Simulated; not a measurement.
# Mg_Si (0) in a 108-atom cell of SiC (P6_3mc), part 2 of 2

How does the lattice of SiC (P6_3mc) respond to Mg_Si at charge 0, and which states lie at the filling edge? The model is a cell of 108 host atoms with 1 Si taken out and 1 Mg put in.

Plane-wave PAW DFT, r2SCAN; relaxation and single points of a defect supercell.

So far: Set-up; Relaxing the atoms, r2SCAN.

### 3. Levels and charges at this geometry

Level of this step: plane-wave PAW DFT, r2SCAN; single point of a neutral defect supercell on the structure relaxed with r2SCAN; PAW set soft_1.

Defect states can disperse in a cell of this size, so the energy is taken again at a 2×2×2 shifted mesh, on the relaxed structure. This run also reports how far each state near the gap is spread, and the spin density at the nuclei.

The sampling is now a 2×2×2 shifted mesh.

Input file q0_M2.point/input.yaml:

```yaml
crystal:
  checkpoint: "../q0_M2.relax.run"
  host: checkpoint
basis:
  ecutwfc: 500
  xc_grid: 2
hamiltonian:
  xc: r2scan
  pseudopotentials: { kind: paw, paw: { folder: soft_1 } }
kpoints:
  mp_grid: { grid: [2, 2, 2], shift: [0.5, 0.5, 0.5] }
magnetization:
  spin_polarized: true
  initial_magnetization: 2
  spin_locking: { lock_magnetization: hard }
scf:
  occupations: { method: fermi_dirac, width: 0.01 }
  max_iter: 80
output:
  forces: true
  eigenvalues: true
  charged_corrections:
    epsilon: [7.09, 7.09, 7.35]
    static_epsilon: [10.43, 10.43, 10.95]
    defect_position: [0.666667, 0.666667, 0.499722]
  eigenstates: { localisation: true }
  populations: true
  efg: {}
  band_densities: [{ bands: [v1, v1] }, { bands: [c1, c1] }]
  write_density: true
  write_potential: true
  volumetric_format: npy
  elf: true
checkpoint:
  read: "../q0_M2.relax.run"
  write: "../q0_M2.point.run"
  compress: false
  write_wavefunctions: false
  write_every: 100000
```

Command:

```console
> dft run input.yaml --threads 4 --pin off --max-ram 15073MiB --backend cpu --events-out ev --progress --plain --runs-dir out
```

Numbers of over 12 decimals in the logs are rounded to 6 here.

Log:

```text
[...]
crystal.checkpoint: the structure is that of <dir>, a `relax` run, at its step 6: its result, under r2scan at a charge of 0 e; 108 atoms read, 0 with a starting moment; crystal.structure_sha256 for this input is
[...]
Crystal: 108 atoms, lattice volume = 1116.095 Å³
Basis set: ecut = 500 eV, 28399 PW (Γ), exchange–correlation on 144×144×240 points (8 copies of the dense FFT grid, shifted against one another)
Bands: 328, of which v1, the nominal top of the filled ones, is band 219 counted from 1 (218 counted from 0)
Symmetry: 1 space group operations
[...]
k-points: 4 of 8 (time reversal used)
[...]
Stability of the state it starts from, as read at its close in the collinear treatment: not read, because the mixer in use, unlike msr1, does not test its closes by its own steps (another_mixer); its run was given moments
Starting moments: Σ|m| = 2 μB on 108 of 108 sites; this step starts from the density that it was given
[...]
SCF iter  15: F=-49414.755813 eV  HF=-49414.755813 eV  |F-HF|=4.37e-11  |Δ(HF+E_count)|=   5.35e-9  Δρ=4.63e-7 (↑4.09e-7 ↓4.63e-7)  dr2=5.72e-9  dr2_τ=5.87e-11  dr2_m=4.38e-10  M=2.000 μB ∫|m|=2.273 μB  ethr=6.23e-12  ⟨swp⟩=8.0  Hψ=13509  notcnv=0
SCF 1 converged in 15 iterations: F = -49414.755813 eV  dr2 = 5.72e-9
[...]
this state was not tested for a lower state beside it, because the mixer in use, unlike msr1, does not test its closes by its own steps (another_mixer; see scf.mixing.algorithm and scf.lower_state_search)
SCF converged after 15 iterations
Magnetization: 2.0000 μB (220.0000 up, 218.0000 down)
Absolute magnetization: 2.2777 μB (∫|ρ↑−ρ↓|, with the PAW one-centre terms)
[...]
Per-site moments (μB) at R_I (Å): [(-3.710984993495984e-5, 0.776388), (-0.000425912, 0.776260), (-0.00098969, 0.777565), [... 105 left out ...]
Free energy (F): -49414.755813 eV
[...]
Internal energy: -49414.755808 eV  (E = F + TS)
E sigma→0 (E₀):  -49414.755810 eV
Entropy (-TS):   -0.000005 eV (-0.000 meV/atom)
Fermi energy:    9.723130 (↑ 10.722387, ↓ 9.723130) eV
[...]
--- Forces (eV/Å), atoms counted from 1 ---
  atom   1  Si     0.04962888    -0.02164281     0.07087541
  atom   2  Si    -0.04021009     0.03354814    -0.00603107
  [... 2 atoms left out ...]
  atom   5  Si    -0.34511849     0.21140576    -0.33412168
  [... 23 atoms left out ...]
  atom  29  Si     0.20310608    -0.09335325    -0.11902282
  [... 21 atoms left out ...]
  atom  51  Si     0.00141515    -0.05182444     0.15199895
  [... 1 atom left out ...]
  atom  53  Si    -0.29652059     0.22030379    -0.30999009
  [... 5 atoms left out ...]
  atom  59  C      0.18992254    -0.15072385     0.29623973
  [... 11 atoms left out ...]
  atom  71  C     -0.01893832     0.00423415    -0.02647554
  [... 17 atoms left out ...]
  atom  89  Si     0.13525559    -0.12251011    -0.09465215
  [... 11 atoms left out ...]
  atom 101  Mg    -0.18078845     0.07545694    -0.31584037
  [... 2 atoms left out ...]
  atom 104  C     -0.01192012     0.03721902     0.19886099
  [... 2 atoms left out ...]
  atom 107  C      0.27968172    -0.08359795     0.27321906
  [... 1 atom left out ...]
  max |Σ_I F_I| component: 7.76e-2 eV/Å
--- PAW observables at the nuclei: V_zz in 10²¹ V/m², potentials from the cell's mean, atoms counted from 1 ---
  [... 8 lines on atoms farther from the defect left out ...]
  atom   5  Si V_zz =    -1.335231   η = 0.3767   by run symmetry: allowed
            electrostatic potential = -1361.579605 V   contact ρ = 12850.693921 e/Å³   contact ρ_s (e/Å³): all electrons -0.151581, valence -0.143548
  [... 46 lines on atoms farther from the defect left out ...]
  atom  29  Si V_zz =    -1.345732   η = 0.1045   by run symmetry: allowed
[...]
atom  51  Si V_zz =    -0.980520   η = 0.0683   by run symmetry: allowed
[...]
atom  53  Si V_zz =    -1.261866   η = 0.3631   by run symmetry: allowed
[...]
atom  59  C  V_zz =    +0.505562   η = 0.2083   by run symmetry: allowed
[...]
atom  71  C  V_zz =    +1.294638   η = 0.0787   by run symmetry: allowed
[...]
atom  89  Si V_zz =    -1.299305   η = 0.1717   by run symmetry: allowed
[...]
atom 101  Mg V_zz =    +0.840892   η = 0.7022   by run symmetry: allowed
[...]
atom 104  C  V_zz =    +1.119085   η = 0.0324   by run symmetry: allowed
[...]
atom 107  C  V_zz =    +0.356379   η = 0.2361   by run symmetry: allowed
[...]
--- Band table (eV; the first three rows and the last of 8) ---
[...]
[... further k-points left out ...]
--- Löwdin populations: 108 sites ---
  site symbol       q [e]    m [muB]
     0     Si      2.9324    -0.0003
     1     Si      2.9333    -0.0012
  [... 2 atoms left out ...]
     4     Si      2.9521    -0.0154
  [... 23 atoms left out ...]
    28     Si      2.9579    -0.0126
  [... 21 atoms left out ...]
    50     Si      2.9612    -0.0134
  [... 1 atom left out ...]
    52     Si      2.9521    -0.0165
  [... 5 atoms left out ...]
    58      C      5.1120     0.3307
  [... 11 atoms left out ...]
    70      C      5.0534     0.4412
  [... 17 atoms left out ...]
    88     Si      2.9584    -0.0136
  [... 11 atoms left out ...]
   100     Mg      8.4537    -0.0156
  [... 2 atoms left out ...]
   103      C      5.0677     0.4004
  [... 2 atoms left out ...]
   106      C      5.1238     0.3074
  [... 1 atom left out ...]
  spilling = 0.010128 (of n_electrons = 438.000000)
--- Band densities, each state counted as filled ---
  window                                       electrons  max residual (eV)  cut levels
  bands: [v1, v1]                    1.000000 + 1.000000             2.6e-4           0
  bands: [c1, c1]                    1.000000 + 1.000000             2.3e-4           0
```

Wall time 9.3 min (4 threads of Intel Xeon Platinum 8259CL at 2.50GHz (Skylake/Cascade Lake), shared host); peak memory 9.3 GiB; 35 min of CPU time.

In the SCF lines HF is the Harris–Foulkes energy and dr2 the Hartree energy of the density residual, in eV; the loop may stop once dr2 is under the threshold and the program's other checks hold. Hψ counts applications of the Hamiltonian.

Under r2SCAN at a 2×2×2 shifted mesh the largest force component on this structure is 0.37 eV/Å, so it isn't at rest in these settings.

From eigenstates.tsv, first k-point; energies on the run's zero. The participation number counts the atoms that a state is spread over, of 108; bands count from 0.

| spin | band | energy (eV) | occupation | participation | largest share on | share |
| --- | --- | --- | --- | --- | --- | --- |
| down | 212 | 8.692 | 1.00 | 72.4 | C103 | 0.03 |
| down | 213 | 8.789 | 1.00 | 74.1 | C7 | 0.03 |
| down | 214 | 8.843 | 1.00 | 67.7 | C58 | 0.03 |
| down | 215 | 8.945 | 1.00 | 75.0 | C81 | 0.03 |
| down | 216 | 9.009 | 1.00 | 76.7 | C59 | 0.03 |
| down | 217 | 9.219 | 1.00 | 18.6 | C107 | 0.16 |
| down | 218 | 9.824 | 0.00 | 9.3 | C104 | 0.28 |
| down | 219 | 9.975 | 0.00 | 8.2 | C71 | 0.31 |
| down | 220 | 12.256 | 0.00 | 94.3 | Si64 | 0.02 |
| down | 221 | 12.283 | 0.00 | 99.2 | Si4 | 0.02 |
| down | 222 | 12.544 | 0.00 | 95.7 | Si75 | 0.02 |
| up | 214 | 8.747 | 1.00 | 64.8 | C8 | 0.04 |
| up | 215 | 8.851 | 1.00 | 63.5 | C71 | 0.04 |
| up | 216 | 8.908 | 1.00 | 73.5 | C43 | 0.03 |
| up | 217 | 9.009 | 1.00 | 59.1 | C107 | 0.06 |
| up | 218 | 9.185 | 1.00 | 22.6 | C59 | 0.13 |
| up | 219 | 9.248 | 1.00 | 28.7 | C104 | 0.11 |
| up | 220 | 12.239 | 0.00 | 96.6 | Si64 | 0.02 |
| up | 221 | 12.264 | 0.00 | 99.5 | Si4 | 0.02 |
| up | 222 | 12.531 | 0.00 | 95.9 | Si75 | 0.02 |
| up | 223 | 12.549 | 0.00 | 92.6 | Si87 | 0.02 |
| up | 224 | 12.812 | 0.00 | 104.9 | Si4 | 0.01 |

Under r2SCAN at the first k-point of a 2×2×2 shifted mesh, the highest filled state is spin up, spread over 29 of 108 atoms, and the lowest empty one, 0.58 eV above it, is spin down, spread over 9 of 108 atoms.

Valence electrons by atom (Löwdin), nearest atoms first, with the excess over far atoms of the same element, which can also hold differences between inequivalent host sites (the log counts sites from 0):

| atom | distance from the centre (Å) | electrons | excess |
| --- | --- | --- | --- |
| Mg101 | 0.01 | 8.454 | - |
| C107 | 2.06 | 5.124 | 0.147 |
| C59 | 2.07 | 5.112 | 0.135 |
| C71 | 2.11 | 5.053 | 0.076 |
| C104 | 2.12 | 5.068 | 0.091 |
| Si29 | 3.07 | 2.958 | 0.016 |
| Si89 | 3.07 | 2.958 | 0.016 |
| Si53 | 3.09 | 2.952 | 0.010 |

The largest moments in the atoms' spheres: C71 0.23, C104 0.21, C59 0.18, C107 0.16, C47 0.07, C35 0.06 μB.

Isotropic hyperfine couplings from the contact spin densities (Fermi contact term with core polarisation, no dipolar part), the largest:

| atom | isotope | distance from the centre (Å) | contact spin density (e/Å³) | A (MHz) |
| --- | --- | --- | --- | --- |
| C71 | 13C | 2.11 | 0.278 | 23.2 |
| C104 | 13C | 2.12 | 0.256 | 21.3 |
| C59 | 13C | 2.07 | 0.201 | 16.8 |
| C107 | 13C | 2.06 | 0.183 | 15.3 |
| Si65 | 29Si | 3.10 | -0.168 | 11.1 |
| Si77 | 29Si | 3.10 | -0.167 | 11.0 |
| Si63 | 29Si | 3.11 | -0.162 | 10.7 |
| Si53 | 29Si | 3.09 | -0.160 | 10.5 |
| Si5 | 29Si | 3.09 | -0.152 | 10.0 |
| Si62 | 29Si | 3.11 | -0.149 | 9.8 |

Spin density in the ac plane at fractional y = 0.667, through the centre, with atoms of Si and C and Mg within 0.45 Å of it.

Values in e/Å³, 13 rows by 16 columns, each cell a mean:
```
0.00 0.00 0.00 0.00 0.00 0.00 0.00 0.00 0.00 0.00 0.00 0.00 0.00 0.00 0.00 0.00
0.00 0.00 0.00 0.00 0.00 0.00 0.00 0.00 0.00 0.00 0.00 0.00 0.00 0.00 0.00 0.00
0.00 0.00 0.00 0.00 0.00 0.00 0.00 0.00 0.00 0.00 0.00 0.00 0.00 0.00 0.00 0.00
0.00 0.00 0.00 0.00 0.00 0.00 0.00 0.00 0.00 0.00 0.00 0.00 0.00 0.00 0.00 0.00
0.00 0.00 0.00 0.00 0.00 0.00 0.00 0.00 0.00 0.00 0.00 0.00 0.00 0.00 0.00 0.00
0.00 0.00 0.00 0.00 0.00 0.00 0.00 0.00 0.02 0.02 0.00 0.00 0.01 0.01 0.00 0.00
0.00 0.00 0.00 0.00 0.00 0.00 0.00 0.00 0.02 0.01 0.01 0.01 0.01 0.01 0.00 0.00
0.00 0.00 0.00 0.00 0.00 0.00 0.00 0.00 0.00 0.03 0.14 0.10 0.01 0.00 0.00 0.00
0.00 0.00 0.00 0.00 0.00 0.00 0.00 0.00 0.00 0.02 0.15 0.10 0.01 0.00 0.00 0.00
0.00 0.00 0.00 0.00 0.00 0.00 0.00 0.00 0.00 0.00 0.02 0.01 0.00 0.00 0.00 0.00
0.00 0.00 0.00 0.00 0.00 0.00 0.00 0.00 0.00 0.00 0.00 0.00 0.00 0.00 0.00 0.00
0.00 0.00 0.00 0.00 0.00 0.00 0.00 0.00 0.00 0.00 0.00 0.00 0.00 0.00 0.00 0.00
0.00 0.00 0.00 0.00 0.00 0.00 0.00 0.00 0.00 0.00 0.00 0.00 0.00 0.00 0.00 0.00
```
Columns run along a (9.2 Å), rows up along c (15.1 Å). Atoms in or near the plane, at fractional coordinates: Si at (0.00, 0.50), Si at (0.00, 0.00), C at (0.00, 0.87), C at (0.00, 0.37), Si at (0.33, 0.50), Si at (0.33, 0.00), C at (0.33, 0.87), C at (0.33, 0.37), Mg at (0.67, 0.50), Si at (0.67, 0.00), C at (0.67, 0.87), C at (0.67, 0.36).

Electrostatic potential energy in the ac plane at fractional y = 0.667, through the centre, with atoms of Si and C and Mg within 0.45 Å of it. With pseudopotentials it is smooth inside the atoms' cores, unlike the true potential.

Values in eV, 13 rows by 16 columns, each cell a mean:
```
-11   0  11   9  -5 -11  -5   9  11   1 -11 -10   6  11   6  -9
-28   2   6   7  -7 -30  -9   7   7   2 -27 -20   6   6   7 -19
  8   9   4   6  10   8   9   6   4   9   8   9   8   3   7   9
 13  11   7   8  12  13  12   8   7  11  13  12  10   7   9  12
 11   8   3   4  10  11  10   5   3   8  11  11   7   2   6  11
 -1   8  10  10   5  -1   6  11  11   9   1   4  10  11   9   2
-17  -8   9   6 -17 -15 -16   7  10  -5 -32 -27   4  11   1 -20
-14   6  11  10  -1 -15   0  11  11   8  -3   1  10  11   9  -8
-13   4   2   3  -2 -14  -1   4   2   2 -21 -14   5   2   5  -8
 13  11   9   9  12  13  12   9   9  12  13  13  11   9  10  13
 12   9   2   4  10  12  10   4   2   9  12  11   7   1   6  11
 10  10   8   9  10  10  10   9   8  10  10  10   9   8  10  10
-12  -3   9   8  -9 -11  -9   7   9  -2 -12 -12   3   9   4 -13
```
Columns run along a (9.2 Å; values clipped at the 3rd and 97th percentile), rows up along c (15.1 Å). Atoms in or near the plane, at fractional coordinates: Si at (0.00, 0.50), Si at (0.00, 0.00), C at (0.00, 0.87), C at (0.00, 0.37), Si at (0.33, 0.50), Si at (0.33, 0.00), C at (0.33, 0.87), C at (0.33, 0.37), Mg at (0.67, 0.50), Si at (0.67, 0.00), C at (0.67, 0.87), C at (0.67, 0.36).

ELF in the ac plane at fractional y = 0.667, through the centre, with atoms of Si and C and Mg within 0.45 Å of it. It is the smooth field of the valence electrons, not physical close to the nuclei.

Ten even steps from '0' (0.03) to '9' (0.90), each cell a mean:
```
54433343444433444544433444
99620158998410269997300379
36852477337742586358733785
47973698558964797469845896
45432345445432345455433454
00145420000245310001355300
01479851002589740003688620
02699972003799951014899840
00245531001345420002455310
01234321001234320001343311
24666664225666520001566653
34787884325887412221378853
54433344443432102220033434
99620158998410245554201479
36852477347742687578633784
47973698558854796259844886
45432345445432466666532455
00145420000245310001244200
01479851001588730002688620
01699962003799951014899840
00245531001355420002455410
01234321001234321001344310
24666665225666664236666663
34787885335887873336877863
```
Columns run along a (9.2 Å), rows up along c (15.1 Å). Atoms in or near the plane, at fractional coordinates: Si at (0.00, 0.50), Si at (0.00, 0.00), C at (0.00, 0.87), C at (0.00, 0.37), Si at (0.33, 0.50), Si at (0.33, 0.00), C at (0.33, 0.87), C at (0.33, 0.37), Mg at (0.67, 0.50), Si at (0.67, 0.00), C at (0.67, 0.87), C at (0.67, 0.36).

From the caveats of place-levels on the r2SCAN run of this state at a 2×2×2 shifted mesh, each cut to its opening words:

- charge 0 (2 μB): flagged: stability check not made

### 4. Results

| Property | Result |
| --- | --- |
| charge | 0 |
| total moment | 2.00 μB, locked in the input |
| energy gained in the first finished relaxation of this state as set up | 5.38 eV, from the randomly displaced start |
| largest displacement from the ideal sites | 0.23 Å |
| neighbours of Mg101 | C 2.06, C 2.07, C 2.11, C 2.13, Si 3.07, Si 3.08, Si 3.09, Si 3.09, Si 3.09, Si 3.09, Si 3.09, Si 3.10, Si 3.11, Si 3.11 Å |
| move of Mg101 off its site | 0.01 Å |
| highest filled state at the first k-point | spin up, spread over 29 of 108 atoms |
| lowest empty state at the first k-point | 0.58 eV above it, spin down, spread over 9 of 108 atoms |
| largest moment in an atom's sphere | 0.23 μB on C71 |

**Reading.** At charge 0 the cell relaxes by 5.38 eV from its start (a figure that depends in part on that start) in its first finished relaxation; after the last one (r2SCAN) atoms stand up to 0.23 Å from the ideal sites; at the first k-point the highest filled state is spread over 29 of 108 atoms and the lowest empty one lies 0.58 eV above it. place-levels (r2SCAN) holds charge 0 at 2 μB (lowest) and 0 μB (0.22 eV over the lowest), and puts (+1/0) at 0.00 eV (with band filling) and (0/−1) at 0.55 eV above the valence top, with a gap of 2.37 eV. The energy fell by 5.382 eV from the randomly displaced start; against the sites as typed, C104 ends farthest off, by 0.23 Å, once the mean shift is taken out. Keep in mind: r2SCAN makes the gap too small and tends to spread out bound carriers; force components of up to 0.37 eV/Å remain in a run at the final settings.

[Logs are printed without paths, hosts, clocks, repeated set-up lines and the standing remarks that a program may print on its own settings, such as how far it seeks lower states.]

[Hosts, paths, dates, database ids (printed as entryN), source tags and the programs' standing remarks are cut or masked in the printed files.]

[A defect's name tells the site on which it was built; relaxed atoms can leave that site.]

[For some hosts the program warned that the k-mesh of the response run may be too coarse for force constants and the static dielectric constant; such warnings are not shown here.]
